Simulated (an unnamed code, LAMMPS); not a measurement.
# Gap against volume in Zn39S26Se13 with crystalline order left by the classical run (78 atoms)

Density of this cell: 4.79 g/cm³. The cell holds 78 atoms: 39 Zn, 26 S and 13 Se. Its edges and angles: a = 11.570 Å, b = 11.475 Å, c = 11.584 Å, α = 87.1°, β = 86.1°, γ = 93.3°. The starting structure: 78 atoms (39 Zn, 26 S, 13 Se) placed at random at 4.46 g/cm³, melted at 2500 K for 10 ps at fixed volume with the Stillinger-Weber II-VI potential (Zhou et al., Phys. Rev. B 88, 085309 (2013)). Quenched from 2500 K to 300 K at 10 K/ps and fixed volume, held 5 ps, then minimised at fixed cell.

Calculated with the unnamed code: Kohn-Sham DFT, LDA, PAW (set soft_2), plane waves; cutoff 420 eV, Γ point, gaussian smearing of 0.025 eV. The relaxed cell was scaled evenly and the atoms were relaxed at each volume. The gap is that between the highest filled and the lowest empty Kohn-Sham level on the run's k-points.

| volume (Å³/atom) | gap (eV) |
| --- | --- |
| 17.647 | 1.023 |
| 18.431 | 0.8465 |
| 19.019 | ? |
| 19.607 | 0.8267 |
| 20.196 | 0.9026 |
| 20.784 | 1.030 |

**Question.** Fit a straight line in ln V to the rows given and interpolate to the withheld row.

Worked fit:

A volume deformation potential makes the spacing linear in u = ln(V/V0), with V0 = 19.607 Å³ the relaxed volume; v is the spacing.

| u = ln(V/V0) | v (eV) |
| --- | --- |
| -0.105360 | 1.0227 |
| -0.0618749 | 0.8465 |
| 0 | 0.8267 |
| 0.0295584 | 0.9026 |
| 0.0582688 | 1.0298 |

With n = 5: mean u = -0.0158815, mean v = 0.92566, Σ(u − ū)² = 0.017937, Σ(u − ū)(v − v̄) = 6.040e-5. Slope b = 6.040e-5 / 0.017937 = 0.0033673; intercept a = v̄ − b ū = 0.92571.

At the withheld volume u = -0.03046, and v = a + b u.

Prediction at 19.019: 0.9256 eV. The run gave 0.8107 eV, so the fit is high by 0.11 eV (14 % of the value).

The rows follow a line only loosely (correlation 0.05 in size over all rows, under the 0.97 asked here), so the slope of +0.00 eV is a mean trend and no deformation potential. Among the rows given, the largest miss of the fit is at 20.784, by 0.10 eV (47 % of the range of the table).

Limits: The table spans 16 % in volume, wide for a linear law. Local or semilocal functionals tend to put gaps under measured ones. Only the Γ point is sampled. Atoms move by up to 1.5 Å in these relaxations, so the structure changes along the series. Defect or tail levels can set the spacing of a disordered cell.

Wall times in the study that this comes from, which may hold more runs than are used here (unnamed code, LDA, Zn3SeS2, 78 atoms, k-mesh 1×1×1, cutoff 420 eV), all on 4 threads of Intel Xeon Platinum 8488C (Sapphire Rapids), shared host:

| run | runs | wall time |
| --- | --- | --- |
| SCF and DOS | 1 | 21 s |
| relaxation of atoms | 5 | 71 s to 3.2 min each |

[Hosts, paths, dates, database ids (printed as entryN), source tags and the programs' standing remarks are cut or masked in the printed files.]
